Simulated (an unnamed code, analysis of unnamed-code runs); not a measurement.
# Br_S (site 1) in monolayer NbS2Br2: energy, spin and levels, part 3 of 3

Question: what does Br_S (site 1) cost in monolayer NbS2Br2, which spin state does it take, and where do its states lie against the vacuum level? Model: a cell of 40 host atoms with 1 S taken out and 1 Br put in, with vacuum above and below.

unnamed code; plane-wave PAW DFT, PBE, LDA and PBEsol; supercells relaxed in a periodic cell with vacuum, the primitive cell and the final single points with the Coulomb interaction cut along the normal.

So far. Step 4 (Band edges against the vacuum level): The band edges were searched for over the zone, on the density of this mesh. The valence top lies 5.61 eV and the conduction bottom 4.04 eV below the vacuum level: a gap of 1.57 eV. Step 5 (Relaxing the neutral defect): With the common shift of the atoms taken out, the largest displacement is 0.36 Å, and the sheet with its defect is 0.02 Å thicker than the perfect one.

## 6. Energies and states on the vacuum scale

Level of this step: plane-wave PAW DFT, PBE, Coulomb cut-off along the normal; single point of a defect in a monolayer on the structure relaxed with PBE (unnamed code).

Single points with the cut-off give energies without the images along the normal, and levels against the vacuum; the images in the plane remain.

The cell differs from the one that the last finished run ended in (c 18.000 → 35.000 Å).

Contents of q0_M1.point.pbe/input.yaml:

```yaml
crystal:
  lattice:
    - [13.26924358, 0.03893901, 0.0]
    - [-6.5131459, 11.56079366, 0.0]
    - [0.0, 0.0, 35.0]
  atoms:
    - { symbol: Nb, position: [0.00030374, 0.00017738, 0.50044897] }
    - { symbol: Nb, position: [0.1251175, 0.37466702, 0.50019172] }
[... 2 atom lines left out ...]
    - { symbol: Br, position: [0.40044074, 0.27452265, 0.4758761] }
[... 2 atom lines left out ...]
    - { symbol: Br, position: [0.30438793, 0.38791189, 0.5444517] }
[... 13 atom lines left out ...]
    - { symbol: Nb, position: [0.62402628, 0.37222321, 0.49873832] }
[... 3 atom lines left out ...]
    - { symbol: S, position: [0.57612309, 0.45023802, 0.44165761] }
    - { symbol: Br, position: [0.51381446, 0.17846223, 0.54444567] }
[... 3 atom lines left out ...]
    - { symbol: Nb, position: [0.49812127, 0.4981118, 0.49873796] }
[... 8 atom lines left out ...]
    - { symbol: Br, position: [0.82070692, 0.99060577, 0.45614586] }
  periodic: [true, true, false]
basis:
  ecutwfc: 420
  xc_grid: 2
hamiltonian:
  xc: pbe
kpoints:
  mp_grid: { grid: [1, 1, 1] }
magnetization:
  spin_polarized: true
  initial_magnetization: 1
  spin_locking: { lock_magnetization: hard }
scf:
  occupations: { method: fixed }
  max_iter: 60
output:
  forces: true
  eigenvalues: true
  eigenstates: { localisation: true }
  populations: true
  band_densities: [{ bands: [v1, v1] }, { bands: [c1, c1] }]
  write_density: true
  write_potential: true
  volumetric_format: npy
checkpoint:
  write: "../q0_M1.point.pbe.run"
  compress: false
  write_wavefunctions: false
  write_every: 100000
```

Command:

```console
$ dft run input.yaml --threads 4 --pin off --max-ram 10362MiB --backend cpu --events-out ev --progress --plain --runs-dir out
```

Numbers of over 12 decimals in the logs are rounded to 6 here.

The program printed:

```text
[...]
Crystal: 40 atoms, lattice volume = 5377.981 Å³
Basis set: ecut = 420 eV, 105125 PW (Γ), exchange–correlation on 180×180×480 points (8 copies of the dense FFT grid, shifted against one another)
Bands: 197, of which v1, the nominal top of the filled ones, is band 157 counted from 1 (156 counted from 0)
Symmetry: 1 space group operations
[...]
k-points: 1
[...]
Starting moments: Σ|m| = 1 μB on 40 of 40 sites
[...]
SCF iter   1: F=—  HF=-97310.322999 eV  |F-HF|=—  |Δ(HF+E_count)|=         —  Δρ=1.26e-2 (↑1.21e-2 ↓1.26e-2)  dr2=5.77e1  dr2_m=9.40e-2  M=1.000 μB ∫|m|=1.019 μB  β_m=0.30  ethr=3.10e-3  ⟨swp⟩=8.0  Hψ=1880  notcnv=0  defer=74
[...]
SCF iter  20: F=-97297.124760 eV  HF=-97297.124760 eV  |F-HF|=2.14e-9  |Δ(HF+E_count)|=   3.14e-9  Δρ=1.16e-7 (↑1.16e-7 ↓8.91e-8)  dr2=2.73e-9  dr2_m=3.10e-10  M=1.000 μB ∫|m|=1.148 μB  ethr=1.00e-12  ⟨swp⟩=8.5  Hψ=2385  notcnv=0
SCF 1 converged in 20 iterations: F = -97297.124760 eV  dr2 = 2.73e-9
[...]
SCF converged after 20 iterations
[...]
Magnetization: 1.0000 μB (157.0000 up, 156.0000 down)
Absolute magnetization: 1.1467 μB (∫|ρ↑−ρ↓|, with the PAW one-centre terms)
[...]
Per-site moments (μB) at R_I (Å): [(0.000432906, 1.026041), (0.000391292, 1.025886), (0.00395779, 0.839427), [... 37 left out ...]
Free energy (F): -97297.124760 eV
[...]
Internal energy: -97297.124760 eV  (E = F + TS)
E sigma→0 (E₀):  -97297.124760 eV
Fermi energy:    -5.612812 (↑ -5.612812, ↓ -5.641060) eV
[...]
--- Forces (eV/Å), atoms counted from 1 ---
  atom   1  Nb    -0.00191391     0.00080812    -0.00235940
  atom   2  Nb    -0.00148294     0.00281370     0.00128077
  atom   3  S      0.00308738     0.00470891    -0.00118100
  [... 1 atom left out ...]
  atom   5  Br    -0.00441447    -0.00680526    -0.00298248
  [... 2 atoms left out ...]
  atom   8  Br     0.00028689    -0.00090939    -0.00144750
  [... 1 atom left out ...]
  atom  10  Br     0.00105811    -0.00024337     0.00151904
  [... 11 atoms left out ...]
  atom  22  Nb    -0.01421917     0.00903731    -0.00546260
  [... 1 atom left out ...]
  atom  24  S      0.00047315     0.00161800     0.00423799
  [... 1 atom left out ...]
  atom  26  S      0.00091658    -0.00166033     0.00344775
  atom  27  Br    -0.00048442     0.00051511    -0.00107248
  [... 1 atom left out ...]
  atom  29  Br    -0.00026007    -0.00022559     0.00166480
  [... 1 atom left out ...]
  atom  31  Nb     0.01474206    -0.00704841    -0.00210800
  [... 9 atoms left out ...]
  max |Σ_I F_I| component: 9.27e-6 eV/Å
--- Band table (eV) ---
[...]
--- Löwdin populations: 40 sites ---
  site symbol       q [e]    m [muB]
     0     Nb     12.5500     0.0002
     1     Nb     12.5546     0.0004
     2      S      5.8991     0.0060
  [... 1 atom left out ...]
     4     Br      6.9428     0.2368
  [... 2 atoms left out ...]
     7     Br      7.1780    -0.0008
  [... 1 atom left out ...]
     9     Br      7.1750     0.0015
  [... 11 atoms left out ...]
    21     Nb     12.5231    -0.0007
  [... 1 atom left out ...]
    23      S      5.8831     0.0114
  [... 1 atom left out ...]
    25      S      6.0620     0.5913
    26     Br      7.1780    -0.0008
  [... 1 atom left out ...]
    28     Br      7.1750     0.0015
  [... 1 atom left out ...]
    30     Nb     12.5231    -0.0007
  [... 9 atoms left out ...]
  spilling = 0.007500 (of n_electrons = 313.000000)
--- Band densities, each state counted as filled ---
  window                                       electrons  max residual (eV)  cut levels
  bands: [v1, v1]                    1.000000 + 1.000000             4.6e-4           0
  bands: [c1, c1]                    1.000000 + 1.000000             2.4e-4           0
```

Run time: 2.7 min. Hardware: 4 threads of Arm Neoverse V1, shared host; peak memory 6.5 GiB.

With the cut-off the largest force on the relaxed structure is 0.018 eV/Å, so the structure stays at rest.

From eigenstates.tsv, first k-point; energies on the run's zero. The participation number counts the atoms that a state is spread over, of 40; bands count from 0.

| spin | band | energy (eV) | occupation | participation | largest share on | share |
| --- | --- | --- | --- | --- | --- | --- |
| down | 150 | -6.560 | 1.00 | 15.5 | S3 | 0.13 |
| down | 151 | -6.473 | 1.00 | 25.5 | S25 | 0.07 |
| down | 152 | -5.775 | 1.00 | 17.7 | Nb2 | 0.09 |
| down | 153 | -5.679 | 1.00 | 10.8 | Nb1 | 0.17 |
| down | 154 | -5.662 | 1.00 | 11.2 | Nb2 | 0.15 |
| down | 155 | -5.641 | 1.00 | 18.8 | Nb22 | 0.09 |
| down | 156 | -5.078 | 0.00 | 4.1 | S26 | 0.44 |
| down | 157 | -3.968 | 0.00 | 24.4 | Nb1 | 0.07 |
| down | 158 | -3.728 | 0.00 | 9.6 | Nb22 | 0.20 |
| down | 159 | -3.725 | 0.00 | 18.7 | S24 | 0.12 |
| down | 160 | -3.669 | 0.00 | 14.9 | Nb31 | 0.13 |
| up | 151 | -6.484 | 1.00 | 25.0 | S25 | 0.07 |
| up | 152 | -5.898 | 1.00 | 6.3 | S26 | 0.30 |
| up | 153 | -5.738 | 1.00 | 16.1 | Nb2 | 0.11 |
| up | 154 | -5.685 | 1.00 | 12.4 | Nb1 | 0.17 |
| up | 155 | -5.666 | 1.00 | 11.2 | Nb21 | 0.15 |
| up | 156 | -5.613 | 1.00 | 14.0 | Nb22 | 0.15 |
| up | 157 | -4.018 | 0.00 | 25.2 | Nb2 | 0.06 |
| up | 158 | -3.733 | 0.00 | 18.6 | S24 | 0.12 |
| up | 159 | -3.729 | 0.00 | 9.5 | Nb22 | 0.21 |
| up | 160 | -3.690 | 0.00 | 17.0 | Nb31 | 0.11 |
| up | 161 | -3.677 | 0.00 | 14.5 | Nb22 | 0.13 |

Under PBE at the zone centre alone, the highest filled state is spin up, spread over 14 of 40 atoms, and the lowest empty one, 0.53 eV above it, is spin down, spread over 4 of 40 atoms.

Valence electrons by atom (Löwdin), nearest atoms first, with the excess over far atoms of the same element, which can also hold differences between inequivalent host sites (the log counts sites from 0):

| atom | distance from the centre (Å) | electrons | excess |
| --- | --- | --- | --- |
| Br5 | 0.36 | 6.943 | -0.238 |
| S26 | 2.32 | 6.062 | 0.167 |
| Nb31 | 2.45 | 12.523 | -0.032 |
| Nb22 | 2.45 | 12.523 | -0.032 |
| Br8 | 3.41 | 7.178 | -0.002 |
| Br27 | 3.42 | 7.178 | -0.002 |
| S24 | 3.42 | 5.883 | -0.012 |
| Br10 | 3.51 | 7.175 | -0.006 |

The largest moments in the atoms' spheres: S26 0.40, Br5 0.18, Br39 0.03, Br30 0.03, S14 0.01, Nb32 0.01 μB.

Spin density in the ca plane at fractional y = 0.301, through the centre, with atoms of Br and S within 0.45 Å of it.

Ten even steps from '0' (0.00 e/Å³) to '9' (0.11 e/Å³), each cell a mean:
```
00000000000000000000000000000000000000000000
00000000000000000000000000000000000000000000
00000000000000000000000000000000000000000000
00000000000000000000000000000000000000000000
00000000000000000000000000000000000000000000
00000000000000000000000000000000000000000000
00000000000000000000000000000000000000000000
00000000000000000000000000000000000000000000
00000000000000000000000000000000000000000000
00000000000000000000000000000000000000000000
00000000000000000000000000000000000000000000
00000000000000000000000000000000000000000000
00000000000000000000243100000000000000000000
00000000000000000001694000000000000000000000
00000000000000000001440000000000000000000000
00000000000000000000000000000000000000000000
00000000000000000000000000000000000000000000
00000000000000000000000000000000000000000000
00000000000000000000000000000000000000000000
00000000000000000000000000000000000000000000
00000000000000000000000000000000000000000000
00000000000000000000000000000000000000000000
00000000000000000000000000000000000000000000
00000000000000000000000000000000000000000000
```
Columns run along c (16.0 Å, from fractional 0.25 to 0.70 of the cell), rows up along a (13.3 Å). Atoms in or near the plane, at fractional coordinates: Br at (0.48, 0.40), S at (0.48, 0.93).

Valence density in the ca plane at fractional y = 0.301, through the centre, with atoms of Br and S within 0.45 Å of it. It is the smooth field of the valence electrons, not physical close to the nuclei.

Ten steps, logarithmic in the rise over the least value, from '0' (0.0 e/Å³) to '9' (1.2 e/Å³), each cell a mean:
```
00000000000000012457899986433332110000000000
00000000000000012357997996422211100000000000
00000000000000001246899986432221000000000000
00000000000000000124677754445543100000000000
00000000000000000112334334567765310000000000
00000000000000000123333234678875310000000000
00000000000000001244554434567764310000000000
00000000000000002346666555555543210000000000
00000000000000001345666787655432100000000000
00000000000000001234567999766543210000000000
00000000000000001233456888766553210000000000
00000000000000001234567766555443210000000000
00000000000000001246789986433332110000000000
00000000000000001357999997432211100000000000
00000000000000001247999997432221000000000000
00000000000000000135788875444443210000000000
00000000000000000123445444567765310000000000
00000000000000000123333334578875320000000000
00000000000000001234554334567765310000000000
00000000000000001346666555555543210000000000
00000000000000001345666777655432100000000000
00000000000000001234567899766543210000000000
00000000000000011234556888766553210000000000
00000000000000012345677776555543210000000000
```
Columns run along c (16.0 Å, from fractional 0.25 to 0.70 of the cell), rows up along a (13.3 Å). Atoms in or near the plane, at fractional coordinates: Br at (0.48, 0.40), S at (0.48, 0.93).

Electrostatic potential energy in the ca plane at fractional y = 0.301, through the centre, with atoms of Br and S within 0.45 Å of it. With pseudopotentials it is smooth inside the atoms' cores, unlike the true potential.

Ten even steps from '0' (-21 eV) to '9' (0 eV), each cell a mean:
```
99999999999999999986200047899999999999999999
99999999999999999985000016899999999999999999
99999999999999999986200037899999999999999999
99999999999999999999755688999999999999999999
99999999999999999999999999876789999999999999
99999999999999999999999999864578999999999999
99999999999999999999889999876679999999999999
99999999999999999988777777788899999999999999
99999999999999999998775322578999999999999999
99999999999999999999863000267899999999999999
99999999999999999999874101367889999999999999
99999999999999999999876555788889999999999999
99999999999999999998521257899999999999999999
99999999999999999996100016899999999999999999
99999999999999999996100017899999999999999999
99999999999999999998633478999999999999999999
99999999999999999999988899987789999999999999
99999999999999999999999999875578999999999999
99999999999999999999899999887789999999999999
99999999999999999988777777788899999999999999
99999999999999999988775322578999999999999999
99999999999999999998874000257899999999999999
99999999999999999999875201367889999999999999
99999999999999999988765556788899999999999999
```
Columns run along c (16.0 Å, from fractional 0.25 to 0.70 of the cell; values clipped at the 3rd and 97th percentile), rows up along a (13.3 Å). Atoms in or near the plane, at fractional coordinates: Br at (0.48, 0.40), S at (0.48, 0.93).

Formation energy from total energies, with S (S12 rings, Pnnm; not the stable S8 form) and Br (solid Br2 (Cmce)) as references:

| total moment (μB) | formation energy (eV) |
| --- | --- |
| 1 | 1.20 |

Levels in the gap that spread over about a quarter of the atoms at most (wider ones, and those within about 0.1 eV of an edge, are left out):

| spin | occupation | above the perfect sheet's valence top (eV) | atoms it spreads over |
| --- | --- | --- | --- |
| down | 0.00 | 0.53 | 4.1 |

## 7. The same structures under LDA

LDA on the structures relaxed with PBE shows how much of the energy belongs to the functional at a fixed structure; lattice and atoms are not at rest under it.

q0_M1.point.lda/input.yaml, as its differences from q0_M1.point.pbe/input.yaml of step 6:

```diff
@@ -26,3 +26,3 @@
 hamiltonian:
-  xc: pbe
+  xc: lda
 kpoints:
@@ -39,10 +39,4 @@
   eigenvalues: true
-  eigenstates: { localisation: true }
-  populations: true
-  band_densities: [{ bands: [v1, v1] }, { bands: [c1, c1] }]
-  write_density: true
-  write_potential: true
-  volumetric_format: npy
 checkpoint:
-  write: "../q0_M1.point.pbe.run"
+  write: "../q0_M1.point.lda.run"
   compress: false
```

The program printed:

```text
[...]
Crystal: 40 atoms, lattice volume = 5377.981 Å³
Basis set: ecut = 420 eV, 105125 PW (Γ), exchange–correlation on 180×180×480 points (8 copies of the dense FFT grid, shifted against one another)
Bands: 197, of which v1, the nominal top of the filled ones, is band 157 counted from 1 (156 counted from 0)
Symmetry: 1 space group operations
[...]
k-points: 1
[...]
Starting moments: Σ|m| = 1 μB on 40 of 40 sites
[...]
SCF iter   1: F=—  HF=-94426.122512 eV  |F-HF|=—  |Δ(HF+E_count)|=         —  Δρ=1.25e-2 (↑1.20e-2 ↓1.25e-2)  dr2=5.46e1  dr2_m=9.15e-2  M=1.000 μB ∫|m|=1.017 μB  β_m=0.30  ethr=3.10e-3  ⟨swp⟩=7.0  Hψ=1752  notcnv=0  defer=76
[...]
--- Forces (eV/Å), atoms counted from 1 ---
  atom   1  Nb     0.10690658    -0.06703196    -0.00185874
  atom   2  Nb    -0.11691526     0.07470610     0.00408932
  atom   3  S     -0.18338781    -0.31547751    -0.17595760
  [... 1 atom left out ...]
  atom   5  Br     0.12676892     0.21837194     0.22328195
  [... 2 atoms left out ...]
  atom   8  Br    -0.01354873     0.12163823    -0.44197582
  [... 1 atom left out ...]
  atom  10  Br     0.01583815    -0.13204259     0.44187395
  [... 11 atoms left out ...]
  atom  22  Nb    -0.11614403     0.09027927    -0.02626102
  [... 1 atom left out ...]
  atom  24  S      0.03974283     0.06906035    -0.61463962
  [... 1 atom left out ...]
  atom  26  S     -0.00228145    -0.00690993     0.65931197
  atom  27  Br     0.11291456     0.04889799    -0.44159920
  [... 1 atom left out ...]
  atom  29  Br    -0.12214111    -0.05228619     0.44207416
  [... 1 atom left out ...]
  atom  31  Nb     0.13580230    -0.05563308    -0.02305592
  [... 9 atoms left out ...]
  max |Σ_I F_I| component: 6.96e-5 eV/Å
--- Band table (eV) ---
[...]
[key lines of the parts left out:]
SCF converged after 19 iterations
Magnetization: 1.0000 μB (157.0000 up, 156.0000 down)
Free energy (F): -94412.400004 eV
Fermi energy:    -5.802398 (↑ -5.802398, ↓ -5.861156) eV
```

It took 1.7 min on 4 threads; peak memory 5.9 GiB.

Formation energy from total energies, with S (S12 rings, Pnnm; not the stable S8 form) and Br (solid Br2 (Cmce)) as references:

| total moment (μB) | formation energy (eV) |
| --- | --- |
| 1 | 1.10 |

Against PBE the formation energy goes from 1.20 to 1.10 eV.

## 8. The same structures under PBEsol

PBEsol on the structures relaxed with PBE shows how much of the energy belongs to the functional at a fixed structure; lattice and atoms are not at rest under it.

q0_M1.point.pbesol/input.yaml, as its differences from q0_M1.point.lda/input.yaml of step 7:

```diff
@@ -26,3 +26,3 @@
 hamiltonian:
-  xc: lda
+  xc: pbesol
 kpoints:
@@ -40,3 +40,3 @@
 checkpoint:
-  write: "../q0_M1.point.lda.run"
+  write: "../q0_M1.point.pbesol.run"
   compress: false
```

The program printed:

```text
[...]
Crystal: 40 atoms, lattice volume = 5377.981 Å³
Basis set: ecut = 420 eV, 105125 PW (Γ), exchange–correlation on 180×180×480 points (8 copies of the dense FFT grid, shifted against one another)
Bands: 197, of which v1, the nominal top of the filled ones, is band 157 counted from 1 (156 counted from 0)
Symmetry: 1 space group operations
[...]
k-points: 1
[...]
Starting moments: Σ|m| = 1 μB on 40 of 40 sites
[...]
SCF iter   1: F=—  HF=-95805.100916 eV  |F-HF|=—  |Δ(HF+E_count)|=         —  Δρ=1.24e-2 (↑1.19e-2 ↓1.24e-2)  dr2=5.37e1  dr2_m=9.03e-2  M=1.000 μB ∫|m|=1.018 μB  β_m=0.30  ethr=3.10e-3  ⟨swp⟩=7.0  Hψ=1752  notcnv=0  defer=76
[...]
--- Forces (eV/Å), atoms counted from 1 ---
  atom   1  Nb     0.07421595    -0.04615096    -0.00288274
  atom   2  Nb    -0.07887328     0.05135423     0.00266592
  atom   3  S     -0.11375848    -0.19592816    -0.12407747
  [... 1 atom left out ...]
  atom   5  Br     0.10182805     0.17557926     0.12963282
  [... 2 atoms left out ...]
  atom   8  Br    -0.01023912     0.07975260    -0.28037316
  [... 1 atom left out ...]
  atom  10  Br     0.01026369    -0.08727595     0.27796094
  [... 11 atoms left out ...]
  atom  22  Nb    -0.08571231     0.06044397    -0.00072848
  [... 1 atom left out ...]
  atom  24  S      0.01867882     0.03289313    -0.37257942
  [... 1 atom left out ...]
  atom  26  S     -0.01321591    -0.02579337     0.40065970
  atom  27  Br     0.07485478     0.03113199    -0.27999619
  [... 1 atom left out ...]
  atom  29  Br    -0.08046628    -0.03507954     0.27814072
  [... 1 atom left out ...]
  atom  31  Nb     0.09479408    -0.04387024     0.00256925
  [... 9 atoms left out ...]
  max |Σ_I F_I| component: 7.24e-6 eV/Å
--- Band table (eV) ---
[...]
[key lines of the parts left out:]
SCF converged after 20 iterations
Magnetization: 1.0000 μB (157.0000 up, 156.0000 down)
Free energy (F): -95791.954149 eV
Fermi energy:    -5.626073 (↑ -5.626073, ↓ -5.662811) eV
```

Elapsed: 2 min, on 4 threads; peak memory 6.4 GiB; 7.7 min of CPU time.

Formation energy from total energies, with S (S12 rings, Pnnm; not the stable S8 form) and Br (solid Br2 (Cmce)) as references:

| total moment (μB) | formation energy (eV) |
| --- | --- |
| 1 | 1.13 |

Against PBE the formation energy goes from 1.20 to 1.13 eV.

## 9. Outcome

```
valence top of the perfect sheet below vacuum                               : 5.61 eV
gap of the perfect sheet (PBE)                                              : 1.57 eV
largest displacement, common shift taken out                                : 0.36 Å
atoms nearest to the centre                                                 : Br 0.36, S 2.32, Nb 2.45, Nb 2.45, Br 3.41, Br 3.42, S 3.42 Å
formation energy, elements as references (PBE)                              : 1.20 eV
formation energy, elements as references (LDA)                              : 1.10 eV
formation energy, elements as references (PBEsol)                           : 1.13 eV
moment of the lowest state among those obtained                             : 1 μB
levels over 0.1 eV inside the gap, on about a quarter of the atoms or fewer : 1
```

What this shows: Under PBE the neutral defect costs 1.20 eV against the perfect sheet and the elements' reference phases, with the moment held at 1 μB, the only one obtained. 1 localised Kohn–Sham level lies inside the gap, counting those on about a quarter of the atoms or fewer and clear of the band edges; the lowest empty one is 1.04 eV below the conduction bottom. Across PBE, LDA and PBEsol the formation energy spans 0.10 eV on one structure. Limits: the images lie 13.3 Å apart in the plane; semilocal functionals make the gap too small and spread bound carriers; Kohn–Sham levels are not transition levels, and excitons, strong in sheets, are left out; a free-standing sheet, no substrate.

[Logs are printed without paths, hosts, clocks, repeated set-up lines and the standing remarks that a program may print on its own settings, such as how far it seeks lower states.]

[Hosts, paths, dates, database ids (printed as entryN), source tags and the programs' standing remarks are cut or masked in the printed files.]

[Maps of the electrostatic potential energy from the unnamed code leave out the sawtooth potential of an applied field or a dipole correction, so their vacuum need not be flat.]
